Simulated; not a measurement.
**A single-molecule junction: 1,4-phenylene with amine ends, between Au (111) faces with pyramids**

Aim: how well does this molecule conduct, and through which levels?

The experiment to be reproduced. STM break junctions of 1,4-benzenediamine between gold in solution at room temperature and 25 mV gave a most frequent conductance of 0.0064 ± 0.0004 G0 (Venkataraman et al., Nano Lett. (2006), arXiv:cond-mat/0603281).

Program: an electronic-structure code. Level of theory: DFT PBE, plane waves, PAW; relaxation of a junction, electrodes held but for their tips, in the first sound run; inputs show where later runs differ. Results are calculated unless marked as measured.

## 1. The starting structure

The cell holds 78 atoms: 62 Au, 2 N, 6 C and 8 H. Its edges and angles: a = 8.825 Å, b = 8.825 Å, c = 29.061 Å, α = 90.0°, β = 90.0°, γ = 60.0°. Electrodes: Au (111) 3x3 face with a four-atom pyramid; the apex atoms were set 7.782 Å apart; the free molecule is Nc1ccc(N)cc1. Regions: lower lead, 31 atoms (31 Au); bridge, 16 atoms (2 N, 6 C and 8 H); upper lead, 31 atoms (31 Au). The structure is stacked along c, and the current runs across the ab planes.

## 2. Relaxation of the scattering region

The bridge and the electrodes' tips relax, while 54 atoms stay at the lead's spacing, so that the ends still repeat as a lead.

Contents of input.yaml:

```yaml
crystal:
  lattice:
    - [8.8246926292, 0.0, 0.0]
    - [4.4123463146, 7.6424079975, 0.0]
    - [0.0, 0.0, 29.0614331031]
  atoms:
    - { symbol: Au, position: [0.722222222, 0.722222222, 0.0] }
    - { symbol: Au, position: [0.722222222, 0.055555556, 0.0] }
    - { symbol: Au, position: [0.722222222, 0.388888889, 0.0] }
    - { symbol: Au, position: [0.055555556, 0.722222222, 0.0] }
    - { symbol: Au, position: [0.055555556, 0.055555556, 0.0] }
    - { symbol: Au, position: [0.055555556, 0.388888889, 0.0] }
    - { symbol: Au, position: [0.388888889, 0.722222222, 0.0] }
    - { symbol: Au, position: [0.388888889, 0.055555556, 0.0] }
    - { symbol: Au, position: [0.388888889, 0.388888889, 0.0] }
    - { symbol: Au, position: [0.833333333, 0.833333333, 0.082644827] }
    - { symbol: Au, position: [0.833333333, 0.166666667, 0.082644827] }
    - { symbol: Au, position: [0.833333333, 0.5, 0.082644827] }
    - { symbol: Au, position: [0.166666667, 0.833333333, 0.082644827] }
    - { symbol: Au, position: [0.166666667, 0.166666667, 0.082644827] }
    - { symbol: Au, position: [0.166666667, 0.5, 0.082644827] }
    - { symbol: Au, position: [0.5, 0.833333333, 0.082644827] }
    - { symbol: Au, position: [0.5, 0.166666667, 0.082644827] }
    - { symbol: Au, position: [0.5, 0.5, 0.082644827] }
    - { symbol: Au, position: [0.944444444, 0.944444444, 0.165289655] }
    - { symbol: Au, position: [0.944444444, 0.277777778, 0.165289655] }
    - { symbol: Au, position: [0.944444444, 0.611111111, 0.165289655] }
    - { symbol: Au, position: [0.277777778, 0.944444444, 0.165289655] }
    - { symbol: Au, position: [0.277777778, 0.277777778, 0.165289655] }
    - { symbol: Au, position: [0.277777778, 0.611111111, 0.165289655] }
    - { symbol: Au, position: [0.611111111, 0.944444444, 0.165289655] }
    - { symbol: Au, position: [0.611111111, 0.277777778, 0.165289655] }
    - { symbol: Au, position: [0.611111111, 0.611111111, 0.165289655] }
    - { symbol: Au, position: [0.388888889, 0.388888889, 0.247934482] }
    - { symbol: Au, position: [0.722222222, 0.388888889, 0.247934482] }
    - { symbol: Au, position: [0.388888889, 0.722222222, 0.247934482] }
    - { symbol: Au, position: [0.5, 0.5, 0.324794171] }
    - { symbol: "N", position: [0.602628075, 0.294681014, 0.378583829] }
    - { symbol: C, position: [0.55600678, 0.387952084, 0.420014722] }
    - { symbol: C, position: [0.662467299, 0.446760889, 0.439081182] }
    - { symbol: C, position: [0.609271724, 0.553184527, 0.478273878] }
    - { symbol: C, position: [0.443992944, 0.612048127, 0.497340443] }
    - { symbol: C, position: [0.337532371, 0.553239471, 0.478273938] }
    - { symbol: C, position: [0.390727975, 0.446815815, 0.439081245] }
    - { symbol: "N", position: [0.397371772, 0.705319067, 0.538771365] }
    - { symbol: H, position: [0.733783158, 0.223414225, 0.373359101] }
    - { symbol: H, position: [0.542698462, 0.223453186, 0.373359038] }
    - { symbol: H, position: [0.789105886, 0.408769068, 0.423949649] }
    - { symbol: H, position: [0.697951756, 0.591133084, 0.493405301] }
    - { symbol: H, position: [0.210893686, 0.591231424, 0.493405415] }
    - { symbol: H, position: [0.302047897, 0.40886743, 0.42394979] }
    - { symbol: H, position: [0.457301417, 0.776546833, 0.543996142] }
    - { symbol: H, position: [0.266216658, 0.776585777, 0.543996152] }
    - { symbol: Au, position: [0.5, 0.5, 0.592561001] }
    - { symbol: Au, position: [0.611111111, 0.611111111, 0.669420691] }
    - { symbol: Au, position: [0.277777778, 0.611111111, 0.669420691] }
    - { symbol: Au, position: [0.611111111, 0.277777778, 0.669420691] }
    - { symbol: Au, position: [0.388888889, 0.388888889, 0.752065518] }
    - { symbol: Au, position: [0.388888889, 0.722222222, 0.752065518] }
    - { symbol: Au, position: [0.388888889, 0.055555556, 0.752065518] }
    - { symbol: Au, position: [0.722222222, 0.388888889, 0.752065518] }
    - { symbol: Au, position: [0.722222222, 0.722222222, 0.752065518] }
    - { symbol: Au, position: [0.722222222, 0.055555556, 0.752065518] }
    - { symbol: Au, position: [0.055555556, 0.388888889, 0.752065518] }
    - { symbol: Au, position: [0.055555556, 0.722222222, 0.752065518] }
    - { symbol: Au, position: [0.055555556, 0.055555556, 0.752065518] }
    - { symbol: Au, position: [0.5, 0.5, 0.834710345] }
    - { symbol: Au, position: [0.5, 0.833333333, 0.834710345] }
    - { symbol: Au, position: [0.5, 0.166666667, 0.834710345] }
    - { symbol: Au, position: [0.833333333, 0.5, 0.834710345] }
    - { symbol: Au, position: [0.833333333, 0.833333333, 0.834710345] }
    - { symbol: Au, position: [0.833333333, 0.166666667, 0.834710345] }
    - { symbol: Au, position: [0.166666667, 0.5, 0.834710345] }
    - { symbol: Au, position: [0.166666667, 0.833333333, 0.834710345] }
    - { symbol: Au, position: [0.166666667, 0.166666667, 0.834710345] }
    - { symbol: Au, position: [0.611111111, 0.611111111, 0.917355173] }
    - { symbol: Au, position: [0.611111111, 0.944444444, 0.917355173] }
    - { symbol: Au, position: [0.611111111, 0.277777778, 0.917355173] }
    - { symbol: Au, position: [0.944444444, 0.611111111, 0.917355173] }
    - { symbol: Au, position: [0.944444444, 0.944444444, 0.917355173] }
    - { symbol: Au, position: [0.944444444, 0.277777778, 0.917355173] }
    - { symbol: Au, position: [0.277777778, 0.611111111, 0.917355173] }
    - { symbol: Au, position: [0.277777778, 0.944444444, 0.917355173] }
    - { symbol: Au, position: [0.277777778, 0.277777778, 0.917355173] }
kpoints:
  mp_grid: { grid: [2, 2, 1] }
scf:
  occupations: { method: fermi_dirac, width: 0.1 }
hamiltonian:
  xc: pbe
relax:
  constraints:
    - { sites: [0, 1, 2, 3, 4, 5, 6, 7, 8, 9, 10, 11, 12, 13, 14, 15, 16, 17, 18, 19, 20, 21, 22, 23, 24, 25, 26, 51, 52, 53, 54, 55, 56, 57, 58, 59, 60, 61, 62, 63, 64, 65, 66, 67, 68, 69, 70, 71, 72, 73, 74, 75, 76, 77] }
  f_tol: 0.05
  max_steps: 35
```

Run with:

```console
> dft run input.yaml --threads 16 --pin off --max-ram 32768MiB --backend cpu --events-out ev --progress --plain --runs-dir out
```

Numbers of over 12 decimals in the logs are rounded to 6 here.

The program printed:

```text
Warning: the atoms were moved onto the symmetric positions of the space group found under crystal.symmetry.tolerance 1.0e-5 (fractional; no operation is sought that the atoms, as they stand in a round, miss by more than twice it, and no atom is moved by as much as it), and the run uses the moved positions. Before a round's move an operation carried an atom to 4.72e-6 Å from where it should land, the largest such dist [...]
Engine: dft, aarch64-unknown-linux-gnu
Pseudopotentials: kind: paw
Pseudopotential: Au, paw, valence charge 19, recommended cutoff 420 eV (normal), Au.paw
Pseudopotential: N, paw, valence charge 5, recommended cutoff 420 eV (normal), N.paw
Pseudopotential: C, paw, valence charge 4, recommended cutoff 420 eV (normal), C.paw
Pseudopotential: H, paw, valence charge 1, recommended cutoff 420 eV (normal), H.paw
Functional definition: PBE
  parameter kappa = 0.804
  parameter beta = 0.066725
  exchange = pbe_x(kappa = kappa, mu = beta*pi^2/3)
  correlation = pbe_c(beta = beta)
Crystal: 78 atoms, lattice volume = 1959.958 Å³
Basis set: ecut = 420 eV, 38311 PW (Γ), exchange–correlation on 120×120×400 points (8 copies of the dense FFT grid, shifted against one another)
Bands: 732, of which v1, the nominal top of the filled ones, is band 610 counted from 1 (609 counted from 0)
Symmetry: 2 space group operations
Space group: P-1 (ITA 2), of the structure as read, at distance tolerance 1.3e-4 Å
k-points: 4
Non-local potential: Au, projectors of the file, l = 0: 3, l = 1: 2, l = 2: 2, l = 3: 1
Non-local potential: N, projectors of the file, l = 0: 2, l = 1: 2, l = 2: 1
Non-local potential: C, projectors of the file, l = 0: 2, l = 1: 2, l = 2: 1
Non-local potential: H, projectors of the file, l = 0: 2, l = 1: 1
PAW form: soft (Blöchl's): semilocal exchange-correlation on the pseudo side does not see the compensation charge
PAW one-centre angular grid: Au, 590 points (default); XC on 64 Gauss nodes
PAW one-centre angular grid: N, 110 points (default); XC on 64 Gauss nodes
PAW one-centre angular grid: C, 110 points (default); XC on 64 Gauss nodes
PAW one-centre angular grid: H, 110 points (default); XC on 64 Gauss nodes
Initial density: superposition of atomic densities (neutral atoms: chi_scale 0, normalization atom), corrected by the library's trained network
Initial wavefunctions: pseudopotential atomic-orbital guess
Functional: x = pbe(κ = 0.804, μ = 0.219515), c = pbe(β = 0.066725)
SCF iter   1: F=—  HF=-817648.299658 eV  |F-HF|=—  |Δ(HF+E_count)|=         —  Δρ=3.68e-3  dr2=4.79e0  ethr=1.77e-3  ⟨swp⟩=5.5  Hψ=10630  notcnv=0  defer=211
preconditioner: auto → LDOS  [metal: Δε(μ)=0.026 eV  Ē_g=8.839 eV  σ=0.100 eV  W_gap=0.06  n_scr=538 (ndim 8)  ℏωp=22.6 eV  f_vac=0.344  D(μ)=37.09/eV (n_scr^D=214)  β→1.0]
SCF iter   2: F=—  HF=-817648.175799 eV  |F-HF|=—  |Δ(HF+E_count)|=   1.24e-1  Δρ=2.65e-3  dr2=2.64e-1  ethr=3.92e-4  ⟨swp⟩=2.2  Hψ=4951  notcnv=0  defer=322
SCF iter   3: F=—  HF=-817648.175233 eV  |F-HF|=—  |Δ(HF+E_count)|=   5.66e-4  Δρ=2.45e-3  dr2=2.32e-1  ethr=2.16e-5  ⟨swp⟩=3.0  Hψ=4622  notcnv=0  defer=322
SCF iter   4: F=—  HF=-817648.122332 eV  |F-HF|=—  |Δ(HF+E_count)|=   5.29e-2  Δρ=2.93e-4  dr2=6.89e-3  ethr=1.90e-5  ⟨swp⟩=3.0  Hψ=4830  notcnv=0  defer=318
SCF iter   5: F=—  HF=-817648.122050 eV  |F-HF|=—  |Δ(HF+E_count)|=   2.83e-4  Δρ=9.88e-5  dr2=5.57e-4  ethr=5.64e-7  ⟨swp⟩=2.8  Hψ=4264  notcnv=0  defer=317
SCF iter   6: F=-817648.121985 eV  HF=-817648.122020 eV  |F-HF|=3.51e-5  |Δ(HF+E_count)|=   2.95e-5  Δρ=2.89e-5  dr2=4.44e-5  ethr=5.12e-9  ⟨swp⟩=3.0  Hψ=10648  notcnv=0
SCF 1 converged in 6 iterations: F = -817648.121985 eV  dr2 = 4.44e-5
  greatest PAW one-centre occupation: 1.000 electrons in one spin orbital (limit 2), on the Au atom at site 58 (counted from 0), in its partial waves of l = 0
relax step   1: F+E_penalty+E_count = -817648.12198514 eV  Δ(F+E_penalty+E_count) = +0.000e0 eV  max|allowed force component| = 1.634e0 eV/Å  Δτ_max = 0.0000 Å  (6 SCF iters, dr2 threshold 6.25e-5 eV, accepted)
[...]
relax step   2: F+E_penalty+E_count = -817648.91377476 eV  Δ(F+E_penalty+E_count) = -7.918e-1 eV  max|allowed force component| = 3.818e-1 eV/Å  Δτ_max = 0.1946 Å  (6 SCF iters, dr2 threshold 1.00e-4 eV, accepted)
[...]
relax step   3: F+E_penalty+E_count = -817649.07121365 eV  Δ(F+E_penalty+E_count) = -1.574e-1 eV  max|allowed force component| = 1.909e-1 eV/Å  Δτ_max = 0.1536 Å  (7 SCF iters, dr2 threshold 9.11e-6 eV, accepted)
[...]
relax step   4: F+E_penalty+E_count = -817649.08967455 eV  Δ(F+E_penalty+E_count) = -1.846e-2 eV  max|allowed force component| = 4.010e-2 eV/Å  Δτ_max = 0.0384 Å  (8 SCF iters, accepted)
SCF converged after 8 iterations
Free energy (F): -817649.089675 eV
Harris-Foulkes:  -817649.089675 eV  (|F-HF|=6.17e-9)
Internal energy: -817648.031248 eV  (E = F + TS)
E sigma→0 (E₀):  -817648.560461 eV
Entropy (-TS):   -1.058427 eV (-13.570 meV/atom)
Fermi energy:    9.735471 eV
--- Per-component energies (eV) ---
  E_band       = -25255.812214
  E_kinetic    = 38372.214321
  E_local      = -1482414.330714  (includes V_loc(G=0)·N_el)
  E_nonlocal   = 4882.866284
  E_hartree    = 727015.813491
  E_xc         = -14575.454644
  E_vxc        = -17607.894496  (∫ρ·V_xc dr)
  E_paw        = -602681.496345  (= ΣΔE_a)
  E_vpaw       = -22520.382882  (= ΣTr[D̂ρ^β])
  E_aug_tail   = 0.076158  (compensation charges beyond the density's cutoff)
  E_ewald      = 511752.280202
  E_smearing   = -1.058427  (= −TS)
  E_closure    = -0.000000  (closes the sum)
  Σ components = -817649.089675   (vs F -817649.089675, Δ=0.00e0)
--- Forces (eV/Å), atoms counted from 1 ---
  atom   1  Au     0.01007373     0.01034224     0.02472287
  atom   2  Au     0.00000008    -0.01255247     0.02934803
  atom   3  Au     0.02425304    -0.01447195     0.03945377
  atom   4  Au    -0.01007401     0.01034281     0.02472260
  atom   5  Au     0.01011580     0.00716169     0.02854004
  atom   6  Au    -0.00000013    -0.01344870     0.00760396
  atom   7  Au    -0.00000009     0.02810041     0.04348453
  atom   8  Au    -0.01011610     0.00716247     0.02854016
  atom   9  Au    -0.02425323    -0.01447253     0.03945344
  atom  10  Au     0.00000015    -0.00532465    -0.12798648
  atom  11  Au    -0.04120511     0.03818129    -0.18005183
  atom  12  Au    -0.03939747     0.01668228    -0.18798112
  atom  13  Au     0.00094748    -0.05525730    -0.16788862
  atom  14  Au     0.00000123     0.02589038     0.11201172
  atom  15  Au     0.03939783     0.01668195    -0.18798469
  atom  16  Au    -0.00094741    -0.05525682    -0.16788908
  atom  17  Au     0.04120520     0.03818141    -0.18005303
  atom  18  Au    -0.00000078    -0.01090593    -0.23650132
  atom  19  Au    -0.05694802    -0.04742755     0.02370522
  atom  20  Au     0.26372562    -0.15911203     0.20111513
  atom  21  Au     0.00000018     0.08089401     0.02149812
  atom  22  Au    -0.00000133     0.17735849     0.31729775
  atom  23  Au    -0.26377230    -0.15913517     0.20105886
  atom  24  Au    -0.49772984     0.37359937    -0.23526212
[...]
atom  71  Au     0.01011610    -0.00716247    -0.02854016
  atom  72  Au     0.00000009    -0.02810041    -0.04348453
  atom  73  Au     0.00000013     0.01344870    -0.00760396
  atom  74  Au    -0.01011580    -0.00716169    -0.02854004
  atom  75  Au     0.01007401    -0.01034281    -0.02472260
  atom  76  Au    -0.02425304     0.01447195    -0.03945377
  atom  77  Au    -0.00000008     0.01255247    -0.02934803
  atom  78  Au    -0.01007373    -0.01034224    -0.02472287
  max |Σ_I F_I| component: 5.90e-17 eV/Å
--- Relaxed structure (4 steps of the walk, 4 accepted, 0 SCFs on fresh bases) ---
  F+E_penalty+E_count = -817649.08967455 eV   max|allowed force component| = 4.010e-2 eV/Å
  atoms:
    - { symbol: Au, position: [0.722222, 0.722222, -2.6153846275299393e-9] }
    - { symbol: Au, position: [0.722222, 0.055555556, -2.6153846275299393e-9] }
    - { symbol: Au, position: [0.722222, 0.388889, -2.6153846275299393e-9] }
    - { symbol: Au, position: [0.055556, 0.722222, -2.6153846275299393e-9] }
    - { symbol: Au, position: [0.055556, 0.055555556, -2.6153846275299393e-9] }
    - { symbol: Au, position: [0.055556, 0.388889, -2.6153846275299393e-9] }
    - { symbol: Au, position: [0.388888889, 0.722222, -2.6153846275299393e-9] }
    - { symbol: Au, position: [0.388888889, 0.055555556, -2.6153846275299393e-9] }
    - { symbol: Au, position: [0.388888889, 0.388889, -2.6153846275299393e-9] }
    - { symbol: Au, position: [0.833333, 0.833333, 0.082645] }
    - { symbol: Au, position: [0.833333, 0.166667, 0.082645] }
    - { symbol: Au, position: [0.833333, 0.5, 0.082645] }
    - { symbol: Au, position: [0.166666667, 0.833333, 0.082645] }
    - { symbol: Au, position: [0.166667, 0.166667, 0.082645] }
    - { symbol: Au, position: [0.166666667, 0.5, 0.082645] }
    - { symbol: Au, position: [0.500000, 0.833333, 0.082645] }
    - { symbol: Au, position: [0.5, 0.166667, 0.082645] }
    - { symbol: Au, position: [0.5, 0.5, 0.082645] }
    - { symbol: Au, position: [0.944444, 0.944444, 0.165290] }
    - { symbol: Au, position: [0.944444, 0.277778, 0.165290] }
    - { symbol: Au, position: [0.944444, 0.611111, 0.165290] }
    - { symbol: Au, position: [0.277778, 0.944444, 0.165290] }
    - { symbol: Au, position: [0.277778, 0.277778, 0.165290] }
    - { symbol: Au, position: [0.277777778, 0.611111, 0.165290] }
[...]
- { symbol: N, position: [0.594673, 0.310598, 0.375223] }
    - { symbol: C, position: [0.549899, 0.400172, 0.418143] }
    - { symbol: C, position: [0.661561, 0.450539, 0.438581] }
    - { symbol: C, position: [0.612141, 0.549408, 0.478774] }
    - { symbol: C, position: [0.450101, 0.599828, 0.499212] }
    - { symbol: C, position: [0.338439, 0.549461, 0.478774] }
    - { symbol: C, position: [0.387859, 0.450592, 0.438581] }
    - { symbol: N, position: [0.405327, 0.689402, 0.542132] }
    - { symbol: H, position: [0.726202, 0.236118, 0.369955] }
    - { symbol: H, position: [0.537585, 0.236153, 0.369955] }
    - { symbol: H, position: [0.787282, 0.414003, 0.422686] }
    - { symbol: H, position: [0.701358, 0.585901, 0.494669] }
    - { symbol: H, position: [0.212718, 0.585997, 0.494669] }
    - { symbol: H, position: [0.298642, 0.414099, 0.422686] }
    - { symbol: H, position: [0.462415, 0.763847, 0.547400] }
    - { symbol: H, position: [0.273798, 0.763882, 0.547401] }
[...]
- { symbol: Au, position: [0.611111111, 0.944444, 0.917355] }
    - { symbol: Au, position: [0.611111111, 0.277778, 0.917355] }
    - { symbol: Au, position: [0.944444, 0.611111, 0.917355] }
    - { symbol: Au, position: [0.944444, 0.944444, 0.917355] }
    - { symbol: Au, position: [0.944444, 0.277778, 0.917355] }
    - { symbol: Au, position: [0.277777778, 0.611111, 0.917355] }
    - { symbol: Au, position: [0.277778, 0.944444, 0.917355] }
    - { symbol: Au, position: [0.277778, 0.277778, 0.917355] }
```

The job ended after 4.6 min (16 threads of Arm Neoverse N1, shared host; peak memory 19 GiB; 70 min of CPU time).

Relaxation path:

| step | energy less that of the first step (eV) | largest force component (eV/Å) |
| --- | --- | --- |
| 1 | 0.0000 | 1.6336 |
| 2 | -0.7918 | 0.3818 |
| 3 | -0.9492 | 0.1909 |
| 4 | -0.9677 | 0.0401 |

Forces are held to the 2 operations that the run works with; a distortion that breaks them can't arise in this run.

The atoms that moved most (Å):

| atom | dx | dy | dz | length |
| --- | --- | --- | --- | --- |
| Au31 | 0.000 | 0.039 | -0.358 | 0.360 |
| Au48 | 0.000 | -0.039 | 0.358 | 0.360 |
| Au28 | -0.058 | -0.014 | -0.207 | 0.216 |
| Au49 | 0.058 | 0.014 | 0.207 | 0.216 |
| Au29 | 0.058 | -0.014 | -0.207 | 0.216 |
| Au50 | -0.058 | 0.014 | 0.207 | 0.216 |
| Au30 | 0.000 | 0.021 | -0.168 | 0.169 |
| Au51 | 0.000 | -0.021 | 0.168 | 0.169 |

Numbers from this step:

| Property | Result |
| --- | --- |
| energy at zero smearing | -817648.5605 eV |

The largest force component on a free atom ends at 0.040 eV/Å, under the limit of 0.05. The apex atoms end 8.50 Å apart, and their nearest bridge atoms lie at 2.35 Å (Au–N) and 2.35 Å (Au–N).

(Part 1 of 3 ends here.)

[Logs are printed without paths, hosts, clocks, repeated set-up lines and the standing remarks that a program may print on its own settings, such as how far it seeks lower states.]

[Hosts, paths, dates, database ids (printed as entryN), source tags and the programs' standing remarks are cut or masked in the printed files.]
